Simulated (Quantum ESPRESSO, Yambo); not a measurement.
# A GW chain in Yambo: FeS2 (Marcasite), part 2 of 3

Wanted: ground state, empty states, screening and self-energy for FeS2 (Marcasite).

Quantum ESPRESSO 7.5 and Yambo 5.3.0; PBE and many-body steps on it, plane waves. Known limits of the many-body steps: not at the basis limit; no spin polarisation; d states lean on the start; coarse k mesh.

So far. Step 2 (Ground state): The gap is indirect, with the least direct gap 0.30 eV higher. Step 3 (Bands along the symmetry lines): The gap is 0.818 eV, −0.016 eV from the run before at this level.

### Step 4. Empty states on the mesh, 4×2×4 mesh, 213 bands

Level of this step: DFT, PBE, plane waves, norm-conserving pseudopotentials (Quantum ESPRESSO).

The sums over transitions need many empty states on a uniform mesh; this step solves for them.

pw.in reads:

```
&control
  calculation = 'nscf'
  prefix = 'x'
  outdir = 'o'
  pseudo_dir = 'pseudo'
/
&system
  ibrav = 0
  nat = 6
  ntyp = 2
  ecutwfc = 82.0
  nbnd = 213
  force_symmorphic = .true.
/
&electrons
  conv_thr = 1e-9
  electron_maxstep = 80
  diago_full_acc = .true.
  diago_thr_init = 5e-6
/
ATOMIC_SPECIES
  Fe 55.845 Fe.upf
  S 32.06 S.upf
CELL_PARAMETERS angstrom
  4.4446000000 0.0000000000 0.0000000000
  0.0000000000 5.4246000000 0.0000000000
  0.0000000000 0.0000000000 3.3864000000
ATOMIC_POSITIONS crystal
  Fe 0.0000000000 0.0000000000 0.0000000000
  Fe 0.5000000000 0.5000000000 0.5000000000
  S 0.2068873212 0.3748331650 0.0000000000
  S 0.7931126788 0.6251668350 0.0000000000
  S 0.7068873212 0.1251668350 0.5000000000
  S 0.2931126787 0.8748331650 0.5000000000
K_POINTS automatic
  4 2 4 0 0 0
```

The run is started by

```console
> OMP_NUM_THREADS=1 mpirun -n 8 pw.x -nk 4 -in pw.in > pw.out
```

The program printed:

```text
[banner, memory and clock lines left out]
Program PWSCF v.7.5 starts

     Atomic positions and unit cell read from directory:
     o/x.save/

     Message from routine setup:
     using ibrav=0 with symmetry is DISCOURAGED, use correct ibrav instead

     bravais-lattice index     =            0
     lattice parameter (alat)  =       8.3991  a.u.
     unit-cell volume          =     550.9793 (a.u.)^3
     number of atoms/cell      =            6
     number of atomic types    =            2
     number of electrons       =        56.00
     number of Kohn-Sham states=          213
     kinetic-energy cutoff     =      82.0000  Ry
     charge density cutoff     =     328.0000  Ry
     Exchange-correlation= PBE
                           (   1   4   3   4   0   0   0)

     celldm(1)=   8.399077  celldm(2)=   0.000000  celldm(3)=   0.000000
     celldm(4)=   0.000000  celldm(5)=   0.000000  celldm(6)=   0.000000

     crystal axes: (cart. coord. in units of alat)
               a(1) = (   1.000000   0.000000   0.000000 )
               a(2) = (   0.000000   1.220492   0.000000 )
               a(3) = (   0.000000   0.000000   0.761913 )

     reciprocal axes: (cart. coord. in units 2 pi/alat)
               b(1) = (  1.000000  0.000000  0.000000 )
               b(2) = (  0.000000  0.819342  0.000000 )
               b(3) = (  0.000000  0.000000  1.312485 )
     Pseudo is Norm-conserving + core correction, Zval = 16.0
     Generated using ONCVPSP code by D. R. Hamann
     Using radial grid of 1426 points,  6 beta functions with:
     Pseudo is Norm-conserving + core correction, Zval =  6.0
     Generated using ONCVPSP code by D. R. Hamann
     Using radial grid of 1146 points,  6 beta functions with:
     Fe               16.00    55.84500     Fe( 1.00)
     S                 6.00    32.06000     S ( 1.00)

      4 Sym. Ops., with inversion, found

   Cartesian axes

     site n.     atom                  positions (alat units)
         1        Fe     tau(   1) = (   0.0000000   0.0000000   0.0000000  )
         2        Fe     tau(   2) = (   0.5000000   0.6102461   0.3809567  )
         3        S      tau(   3) = (   0.2068873   0.4574810   0.0000000  )
         4        S      tau(   4) = (   0.7931127   0.7630113   0.0000000  )
         5        S      tau(   5) = (   0.7068873   0.1527652   0.3809567  )
         6        S      tau(   6) = (   0.2931127   1.0677271   0.3809567  )

     number of k points=    18
                       cart. coord. in units 2pi/alat
        k(    1) = (   0.0000000   0.0000000   0.0000000), wk =   0.0625000
        k(    2) = (   0.0000000   0.0000000   0.3281213), wk =   0.1250000
        k(    3) = (   0.0000000   0.0000000  -0.6562426), wk =   0.0625000
[...]
[... 6 further rows ...]
        k(   17) = (  -0.5000000  -0.4096708   0.3281213), wk =   0.1250000
        k(   18) = (  -0.5000000  -0.4096708  -0.6562426), wk =   0.0625000

     Dense  grid:    55335 G-vectors     FFT dimensions: (  50,  60,  40)

     The potential is recalculated from file :
     o/x.save/charge-density

     Starting wfcs are   36 randomized atomic wfcs +  177 random wfcs

     Band Structure Calculation

     End of band structure calculation

          k = 0.0000 0.0000 0.0000 (  6907 PWs)   bands (ev):

   -74.1524 -74.1522 -40.3364 -40.3356 -40.2098 -40.2096 -40.1750 -40.1741
    -4.1748  -1.7732  -0.0726   0.6627   4.8790   6.3770   6.9937   7.5847
     8.3887   8.4635   8.7037   8.8629   9.1988  11.0996  11.1084  11.3641
[...]
[... 15 further rows ...]
[...]
97.1527  97.6322  97.8549  97.8641  97.8836

          k = 0.0000 0.0000 0.3281 (  6898 PWs)   bands (ev):

[...]
[... 15 further rows ...]
[...]
97.1927  97.4198  97.8595  98.3455  98.5577

          k = 0.0000 0.0000-0.6562 (  6922 PWs)   bands (ev):

[...]
40.9282  40.9282  41.8951  41.8951  42.4882  42.4882  43.7013  43.7013
     [... 15 further rows ...]
    95.4405  95.4405  96.1879  96.1879  96.8042  96.8042  96.9203  96.9203
    97.8950  97.8950  97.9871  97.9871  99.0494

          k = 0.0000-0.4097 0.0000 (  6878 PWs)   bands (ev):

     [... further k-points ...]

     highest occupied, lowest unoccupied level (ev):    12.4708   13.2945

     XML data file, pseudopotentials, collected wavefunctions
```

The job ended after 48 s (8 MPI ranks of Arm Neoverse V1, shared host; peak memory 0.93 GiB; 6.4 min of CPU time).

This step gave:

```
gap                                                           : 0.8237 eV
k of the valence top                                          : 0.25, 0, 0.25
k of the conduction bottom                                    : 0, -0.5, -0.5
least direct gap                                              : 1.174 eV
k points computed                                             : 18
lowest point of the top converged band, above the valence top : 85.4129 eV
```

On this mesh the gap is 0.824 eV.

### Step 5. Conversion and set-up

This step: Yambo 5.3.0; conversion and set-up on PBE, plane waves, norm-conserving pseudopotentials.

The states are converted to the many-body program's format and the q mesh is built.

The run is started by

```console
> (cd o/x.save; p2y > p2y.log; mv SAVE ../..); yambo > setup.log
```

The program printed:

```text
 Yambo, version 5.3.0

 [02] CORE Variables Setup
 =========================

  [02.01] Unit cells
  ==================

  Cell kind             :  Unknown
  Atoms in the cell     :  Fe  S
  number of Fe atoms    :  2
  number of S  atoms    :   4

  List of atomic masses
  Mass of Fe    :  55.84500
  Mass of S     :  32.06000

  List of atomic coordinates    : [cc]
  Fe1       :  0.000000  0.000000  0.000000  order 1
  Fe2       :  4.199538  5.125504  3.199684  order 2
  S1       :  1.737662  3.842418  0.000000  order 3
  S2       :  6.661414  6.408590  0.000000  order 4
  S3       :  5.937201  1.283086  3.199684  order 5
  S4       :  2.461876  8.967922  3.199684  order 6

  Alat factors          :   8.39908  10.25101   6.39937 [a.u.]
  Direct lattice volume :  550.9793 [a.u.]
  Direct lattice vectors:  A[ 1 ]  A[ 2 ]  A[ 3 ]
   A[ 1 ]:  1.000000  0.000000  0.000000  [iru]
   8.399077  0.000000  0.000000  [cc]
   A[ 2 ]:  0.000000  1.000000  0.000000  [iru]
    0.00000  10.25101   0.00000  [cc]
   A[ 3 ]:  0.000000  0.000000  1.000000  [iru]
   0.000000  0.000000  6.399369  [cc]

  Recip. lattice volume :  0.450199 [a.u.]
  Recip. lattice vectors:  B[ 1 ]  B[ 2 ]  B[ 3 ]
   B[ 1 ]:  1.000000  0.000000  0.000000  [iku]
   0.748080  0.000000  0.000000  [cc]
   B[ 2 ]:  0.000000  1.000000  0.000000  [iku]
   0.000000  0.612933  0.000000  [cc]
   B[ 3 ]:  0.000000  0.000000  1.000000  [iku]
   0.000000  0.000000  0.981845  [cc]

  [02.02] Symmetries
  ==================

  Inversion symmetry    : yes
  Spatial inversion     : yes
  Inversion index       :  3
  K-space Time-reversal : no
  Magnetic symmetries   : no
  Group table correct   : yes
  Symmetries units      :  [cc]

   [S 1]:  1.000000  0.000000  0.000000  0.000000  1.000000  0.000000  0.000000  0.000000  1.000000
   [S 2]: -1.000000  0.000000  0.000000  0.000000 -1.000000  0.000000  0.000000  0.000000  1.000000
   [S 3]: -1.000000  0.000000  0.000000  0.000000 -1.000000  0.000000  0.000000  0.000000 -1.000000
   [S 4]:  1.000000  0.000000  0.000000  0.000000  1.000000  0.000000  0.000000  0.000000 -1.000000

  [02.03] Reciprocal space
  ========================

  nG shells         :   7538
  nG charge         :   55335
  nG WFs            :   8565
  nC WFs            :   6944
  G-vecs. in first 80 shells:  [ Number ]
    1   3   5   9  11  15  17  21  29
    33   35   39   43   51   55   57   65   69
    71   75   79   83   87   95  103  111  113
[...]
365   373   377   385   389   397   405   409
  ...
  Shell energy in first 80 shells:  [ mHa ]
[...]
4664.84      4690.91      4696.09      4737.88      4805.74      4933.54      4959.00      4975.90      5089.46
    5146.85      5178.10      5197.72      5213.35      5228.37      5369.27      5457.33      5457.91      5523.81
[...]
K [14]         [rlu]: -0.500000  0.000000  0.250000
         WF components:   6920
  [... 3 further k-points ...]
  K [18]         [rlu]: -0.500000 -0.500000 -0.500000
         WF components:   6944

  [02.05] Energies & Occupations
  ==============================

  [X] === General ===
  [X] Electronic Temperature                        :  0.000000  0.000000 [eV K]
  [X] Bosonic    Temperature                        :  0.000000  0.000000 [eV K]
  [X] Finite Temperature mode                       : no
  [X] El. density                                   :  0.68588E+24 [cm-3]
  [X] Fermi Level                                   :  12.47076 [eV]

  [X] === Gaps and Widths ===
  [X] Conduction Band Min                           :  0.823728 [eV]
  [X] Valence Band Max                              :  0.000000 [eV]
  [X] Filled Bands                                  :  28
  [X] Empty Bands                                   :   29  213
  [X] Direct Gap                                    :  1.173993 [eV]
  [X] Direct Gap localized at k                     :   6
  [X] Indirect Gap                                  :  0.823728 [eV]
  [X] Indirect Gap between kpts                     :   8   6
  [X] Last valence band width                       :  0.892722 [eV]
  [X] 1st conduction band width                     :  0.974201 [eV]

  E @ K [ 1]:  [eV]
  -86.62315 -86.62295 -52.80718 -52.80638 -52.68056 -52.68037 -52.64576 -52.64490
[...]
occ @ K [ 1]
[...]
E @ K [ 2]:  [eV]
[...]
occ @ K [ 2]
[...]
E @ K [ 3]:  [eV]
[...]
occ @ K [ 3]
[...]
E @ K [ 8]:  [eV]
[...]
occ @ K [ 8]
[...]
E @ K [ 9]:  [eV]
[...]
occ @ K [ 9]
[...]
E @ K [10]:  [eV]
[...]
occ @ K [10]
[...]
E @ K [11]:  [eV]
[...]
occ @ K [11]
[...]
E @ K [12]:  [eV]
[...]
occ @ K [12]
[...]
E @ K [13]:  [eV]
[...]
occ @ K [13]
[...]
E @ K [14]:  [eV]
[...]
occ @ K [14]
[...]
[... 3 further k-points ...]
  E @ K [18]:  [eV]
[...]
occ @ K [18]
[...]
0.000000  0.000000  0.000000  0.000000  0.000000  0.000000  0.000000  0.000000
   0.000000  0.000000  0.000000  0.000000  0.000000  0.000000  0.000000  0.000000

 [03] Transferred momenta grid and indexing
 ==========================================

 IBZ Q-points                                      :  18
 BZ  Q-points                                      :   32

 K/Q-points units:
 rlu = crystal or reduced units; cc = cartesian coordinates; iku = interal k-units

 Q [ 1]         [rlu]:  0.000000  0.000000  0.000000
 Q [ 2]         [rlu]:  0.000000  0.000000  0.250000
 Q [ 3]         [rlu]:  0.000000  0.000000 -0.500000
[...]
Q [ 8]         [rlu]:  0.250000  0.000000  0.250000
 Q [ 9]         [rlu]:  0.250000  0.000000 -0.500000
 Q [10]         [rlu]:  0.250000 -0.500000  0.000000
     [... 6 further rows ...]
 Q [17]         [rlu]: -0.500000 -0.500000  0.250000
 Q [18]         [rlu]: -0.500000 -0.500000 -0.500000

  [03.01] X indexes
  =================

   [03.01.01] Sigma indexes
   ========================

 [06] Game Over & Game summary
```

(Part 2 of 3 ends here.)

[Paths, hosts, dates, memory and timing lines, banners, echoed tables and standing remarks are left out of the program output.]

[Logs are printed without paths, hosts, clocks, repeated set-up lines and the standing remarks that a program may print on its own settings, such as how far it seeks lower states.]

[Runs of the session that timed out or met a known fault of the program may be left out.]

[Hosts, paths, dates, database ids (printed as entryN), source tags and the programs' standing remarks are cut or masked in the printed files.]
